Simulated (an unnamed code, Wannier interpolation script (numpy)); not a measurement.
# Strain and the Hall conductivities of LuP, part 2 of 2

Aim: follow the Hall conductivities of LuP as the cell is strained.

unnamed code; LDA, plane waves, spinors with spin–orbit coupling; Wannier interpolation.

So far. Step 7 (Berry-phase sums): The model follows the run's bands within 1.5 eV of the Fermi energy to 23 meV r.m.s. and 76 meV at worst, inside the 50 and 400 meV that were set as limits. Step 7 (Berry-phase sums): On the meshes from coarse to fine the spin Hall component z:xy at 300 K reads -49, -50 and -50 (hbar/e) S/cm. The last step changes it by under 1 %, so at the Fermi energy the sum has settled for this model.

### Step 8. Self-consistent run, the unnamed code

Level of this step: LDA plane-wave DFT on spinors with spin-orbit coupling, PAW potentials (unnamed code).

The cell is changed (axial strain -0.040, counted from the unstrained cell), and the chain is run anew.

The cell differs from the one that the last finished run ended in (a 3.826 → 3.870 Å, b 3.826 → 3.870 Å, c 3.826 → 3.986 Å, α 60.0 → 59.0°, β 60.0 → 59.0°, γ 60.0 → 62.0°).

The input, input.yaml:

```yaml
crystal:
  lattice:
    - [0.0, 2.81880899, 2.65138318]
    - [2.81880899, 0.0, 2.65138318]
    - [2.81880899, 2.81880899, 0.0]
  atoms:
    - { symbol: Lu, position: [0.0, 0.0, 0.0] }
    - { symbol: P, position: [0.5, 0.5, 0.5] }
kpoints:
  mp_grid: { grid: [7, 7, 7] }
  band_path:
    path:
      - [0.0, 0.0, 0.0]
      - [0.0, 0.5, 0.5]
      - [0.25, 0.75, 0.5]
      - [0.0, 0.5, 0.0]
      - [0.0, 0.0, 0.0]
      - [0.5, 0.5, 0.0]
    npoints: 15
scf:
  occupations: { method: fermi_dirac, width: 0.05 }
  n_extra_bands: 20
  max_iter: 120
hamiltonian:
  xc: lda
magnetization:
  noncollinear: true
  spin_orbit: true
output:
  write_bands: true
  eigenvalues: true
checkpoint:
  write: ck
```

Run with:

```sh
$ dft run input.yaml --threads 4 --pin off --max-ram 9216MiB --backend cpu --events-out ev --progress --plain --runs-dir out
```

Numbers of over 12 decimals in the logs are rounded to 6 here.

The log of the run:

```text
[...]
Crystal: 2 atoms, lattice volume = 42.134 Å³
Basis set: ecut = 420 eV, 829 PW (Γ)
Bands: 50, of which v1, the nominal top of the filled ones, is band 30 counted from 1 (29 counted from 0)
Symmetry: 16 space group operations + 16 with time reversal
[...]
k-points: 40 of 343
Projection manifold: j_resolved (fully-relativistic pseudo-atomic orbitals)
[...]
k-point 0: bands = [... 26 lower, 12.8695, 12.8695, 13.0383, 13.0383, 13.5164, 13.5164, 13.6162, 13.6162, ... 16 higher]
  k-point 1: bands = [... 26 lower, 11.7780, 11.7780, 11.9259, 11.9259, 14.0653, 14.0653, 14.1938, 14.1938, ... 16 higher]
  k-point 2: bands = [... 26 lower, 10.7196, 10.7196, 10.8151, 10.8151, 14.7147, 14.7147, 15.1750, 15.1750, ... 16 higher]
  k-point 39: bands = [... 26 lower, 10.1482, 10.1482, 11.0583, 11.0583, 12.5679, 12.5679, 15.9758, 15.9758, ... 16 higher]
[key lines of the parts left out:]
SCF converged after 8 iterations
Magnetization: |M| = 0.0000 μB,  M = (+0.0000, +0.0000, +0.0000) μB
Free energy (F): -15238.496781 eV
Fermi energy:    12.191950 eV
```

The job ended after 7.8 s (4 threads of Intel Xeon Platinum 8488C (Sapphire Rapids), shared host; peak memory 0.61 GiB; 28 s of CPU time).

Read from the output:

```yaml
fermi_energy: 12.19 eV
```

The run, held to time reversal, converged; its Fermi energy lies at 12.19 eV on this program's zero.

### Step 9. Wannier functions

The Wannier step is made anew for this run.

Trial orbitals: Lu 6s, Lu 6p, Lu 5d, Lu 4f, P 3s and P 3p (40 spinor functions). The windows are counted from the Fermi energy of the run before: outer to 32.6 eV above it, frozen to 3.0 eV.

input.yaml, the sections that differ from step 8:

```yaml
kpoints:
  mp_grid: { grid: [7, 7, 7] }
checkpoint:
  read: ck
output:
  wannier:
    kmesh: [4, 4, 4]
    projections:
      - { species: Lu, l: s, shell: 6 }
      - { species: Lu, l: p, shell: 6 }
      - { species: Lu, l: d, shell: 5 }
      - { species: Lu, l: f, shell: 4 }
      - { species: P, l: s, shell: 3 }
      - { species: P, l: p, shell: 3 }
    seedname: w
    disentanglement: { window: [1.05, 44.81], frozen_window: [1.05, 15.19] }
# crystal, scf, hamiltonian, magnetization: as in step 8
```

The log of the run:

```text
[...]
Crystal: 2 atoms, lattice volume = 42.134 Å³
Basis set: ecut = 420 eV, 829 PW (Γ)
Bands: 50, of which v1, the nominal top of the filled ones, is band 30 counted from 1 (29 counted from 0)
Symmetry: 16 space group operations + 16 with time reversal
[...]
k-points: 40 of 343
Projection manifold: j_resolved (fully-relativistic pseudo-atomic orbitals)
[...]
k-point 0: bands = [... 26 lower, 12.8695, 12.8695, 13.0383, 13.0383, 13.5164, 13.5164, 13.6162, 13.6162, ... 16 higher]
  k-point 1: bands = [... 26 lower, 11.7780, 11.7780, 11.9259, 11.9259, 14.0653, 14.0653, 14.1938, 14.1938, ... 16 higher]
  k-point 2: bands = [... 26 lower, 10.7196, 10.7196, 10.8151, 10.8151, 14.7147, 14.7147, 15.1750, 15.1750, ... 16 higher]
  k-point 39: bands = [... 26 lower, 10.1483, 10.1483, 11.0583, 11.0583, 12.5679, 12.5679, 15.9758, 15.9758, ... 16 higher]
[key lines of the parts left out:]
SCF converged after 2 iterations
Magnetization: |M| = 0.0000 μB,  M = (+0.0000, +0.0000, +0.0000) μB
Free energy (F): -15238.496781 eV
Fermi energy:    12.191952 eV
```

It took 11 s on 4 threads; peak memory 0.68 GiB.

The run warns that some states missed the solver's threshold; the test on the path below shows whether that reached the model.

The run wrote the overlaps, projections and energies for the next step.

### Step 10. Berry-phase sums

The script again builds its own model from the overlaps and sums it.

The input, berry.in:

```
seed = w
model = projections
fermi_energy = 12.19195
temperature = 300
threads = 4
electrons = 22
meshes = 16 16 16  36 36 36  56 56 56
reduce_mesh = true
outer_window = 1.05 41.56
frozen_window = 1.05 15.19
subspace_iterations = 15
spread_steps = 150
start = atomic
broadening = 0.05
bands_file = bands.tsv
path = 0 0 0  -0 0.5 0.5  0.25 0.75 0.5  0 0.5 -0  0 0 0  0.5 0.5 -0
check_window = 1.5
```

Run with:

```sh
$ python berry.py berry.in
```

The log of the run:

```text
Wannier interpolation of Berry-phase quantities

 bands 84, functions 40, k-points 64 (4 4 4), neighbours 12
 states in the outer window: 66 to 74; frozen: 22 to 32
 subspace: Omega_I = 29.4872 A^2 after 15 iterations; least singular value of the projections 9.45e-02; spread descent 45 steps; share on the trial orbitals 0.9916
 total spread 50.5603 A^2
   n      centre (A)                     spread (A^2)
   1    0.0005   -0.0005    0.0000     2.4256
   2   -0.0004    0.0005    0.0000     2.4256
   3    0.0000    0.0000    0.0000     2.8043
   4    0.0000    0.0000    0.0000     2.8043
   5   -0.0005    0.0000    0.0000     2.6957
   6    0.0005    0.0000    0.0000     2.6957
[...]
sums are averaged over 32 operations of the point group (16 with time reversal)
 Fermi level of the model for 22 electrons at 300 K: 12.2457 eV (+54 meV from the typed one)

 bands on the path within 1.5 eV of the Fermi level: miss against the run's own, r.m.s. 38.0 meV, largest 200 meV (588 levels)
 model ready after 18 s

 anomalous Hall conductivity at the Fermi level (S/cm)
   mesh            T = 0: yz          zx          xy    |  T: yz          zx          xy       seconds   points summed
   16   16   16          0.0         0.0         0.0  |         0.0         0.0         0.0       5.4      4096
   36   36   36          0.0         0.0         0.0  |         0.0         0.0         0.0       6.6      4800
   56   56   56          0.0         0.0         0.0  |         0.0         0.0         0.0      21.0     15616
 mesh 16 16 16: spin Hall z:xy x:yz y:zx      -8.1     -27.3     -11.0; orbital    -340.1    -371.4    -391.5; Nernst   0.000   0.000   0.000
 mesh 36 36 36: spin Hall z:xy x:yz y:zx      -6.1     -21.2      -2.0; orbital    -340.6    -366.7    -392.8; Nernst   0.000   0.000   0.000
 mesh 56 56 56: spin Hall z:xy x:yz y:zx      -7.6     -24.2      -4.0; orbital    -342.6    -361.6    -377.6; Nernst   0.000   0.000   0.000
 largest part removed by the averaging on the shifted mesh 16 16 16 (noise of model and mesh): ahc 0, shc 12, ohc 44

 at the Fermi level, T = 300 K: states below 22.000, density of states 0.237 /eV a cell
[...]
plasma energies xx yy zz (eV):    2.781    2.781    3.062
[...]
spin Hall conductivity ((hbar/e) S/cm); rows current, columns field
   x         0.0        0.0        0.0
             0.0        0.0      -24.2
             0.0        4.0        0.0
   y         0.0        0.0       24.2
             0.0        0.0        0.0
            -4.0        0.0        0.0
   z         0.0       -7.6        0.0
             7.6        0.0        0.0
             0.0        0.0        0.0
 orbital (atom-centred) Hall conductivity ((hbar/e) S/cm); rows current, columns field
   x         0.0        0.0        0.0
             0.0        0.0     -361.6
             0.0      377.6        0.0
   y         0.0        0.0      361.6
             0.0        0.0        0.0
          -377.6        0.0        0.0
   z         0.0     -342.6        0.0
           342.6        0.0        0.0
             0.0        0.0        0.0
[...]
done after 51 s
```

The job ended after 51 s (4 threads; peak memory 0.45 GiB).

Counting electrons on the dense mesh moves the Fermi energy by +54 meV from the typed one; the mesh and smearing of the self-consistent run and the miss of the model all enter. All sums of the script use the moved value.

The model follows the run's bands within 1.5 eV of the Fermi energy to 38 meV r.m.s. and 200 meV at worst, inside the 50 and 400 meV that were set as limits.

On the meshes from coarse to fine the spin Hall component z:xy at 300 K reads -8, -6 and -8 (hbar/e) S/cm. The value is small, and the last step changes it by about 2.

### Step 11. Side by side

| run | spin Hall conductivity ((hbar/e) S/cm) | miss along the path near the Fermi energy, r.m.s. (eV) | core-minutes |
| --- | --- | --- | --- |
| volume strain -0.060 | -50 | 0.0226 | 7.5 |
| axial strain -0.040 | -8 | 0.0380 | 4.7 |

The runs together, line z:xy. Spin Hall conductivity, z:xy against shift of the Fermi energy, zero at the neutral filling; values in (hbar/e) S/cm:

| shift of the Fermi energy (eV) | volume strain -0.060 | axial strain -0.040 |
| --- | --- | --- |
| -1.50 | -68.2 | -128 |
| -1.40 | -65.3 | -136 |
| -1.35 | -66.8 | -147 |
| -1.25 | -77.4 | -182 |
| -1.20 | -86.4 | -206 |
| -1.10 | -114 | -248 |
| -1.00 | -158 | -204 |
| -0.95 | -188 | -152 |
| -0.85 | -264 | -46.4 |
| -0.75 | -337 | -7.7 |
| -0.70 | -385 | -3.8 |
| -0.60 | -442 | -9.8 |
| -0.55 | -422 | -18.3 |
| -0.45 | -315 | -39.1 |
| -0.35 | -199 | -24.5 |
| -0.30 | -157 | -24.5 |
| -0.20 | -104 | -17.4 |
| -0.10 | -71.5 | -14.9 |
| -0.05 | -60 | -9.6 |
| 0.00 | -49.7 | -7.6 |
| 0.05 | -41.3 | -3.5 |
| 0.10 | -33.9 | 1.1 |
| 0.20 | -21.1 | 5.6 |
| 0.30 | -11.3 | 7.6 |
| 0.35 | -8.4 | 2.9 |
| 0.45 | -6.2 | -11.4 |
| 0.55 | -12.2 | -29.1 |
| 0.60 | -19 | -32.3 |
| 0.70 | -32.2 | -34.4 |
| 0.75 | -37.3 | -35.1 |
| 0.85 | -45.5 | -36.4 |
| 0.95 | -46.6 | -37.7 |
| 1.00 | -46.9 | -38.5 |
| 1.10 | -47.9 | -40.2 |
| 1.20 | -49.6 | -41.3 |
| 1.25 | -50.7 | -39.2 |
| 1.35 | -53.1 | -11.5 |
| 1.40 | -52.4 | 4.9 |
| 1.50 | -38.5 | 14.1 |

The three components z:xy, x:yz and y:zx, in (ħ/e) S/cm:

| run | z:xy | x:yz | y:zx |
| --- | --- | --- | --- |
| volume strain -0.060 | -50 | -50 | -50 |
| axial strain -0.040 | -8 | -24 | -4 |

### Step 12. Outcome

* spin Hall conductivity z:xy, volume strain -0.060: -50 (hbar/e) S/cm
* spin Hall conductivity z:xy, axial strain -0.040: -8 (hbar/e) S/cm

What this shows: The component that moves most, y:zx, spans -50 to -4 (ħ/e) S/cm over the 2 runs whose values stand, and z:xy spans -50 to -8. Atoms moved with the cell and were not relaxed. Some of the Wannier steps also ran the program's own minimisation, which adds to their cost and isn't used in the sums. Axial strain changes the main axis by the stated share at fixed volume. Only the intrinsic part is computed; wherever there are carriers, scattering adds side-jump and skew parts of either sign. The cell comes from a database of computed structures and need not be a phase that has been made.

[Logs and program files are shortened in this print: banners, set-up blocks, solver, clock and traceback lines can be left out without a mark of their own.]

[Logs are printed without paths, hosts, clocks, repeated set-up lines and the standing remarks that a program may print on its own settings, such as how far it seeks lower states.]

[Hosts, paths, dates, database ids (printed as entryN), source tags and the programs' standing remarks are cut or masked in the printed files.]

[Where a cell is said to come from a database of computed structures, the database is the Materials Project.]

[Lattice constants of own cells that a recipe calls measured were typed without a cited source.]
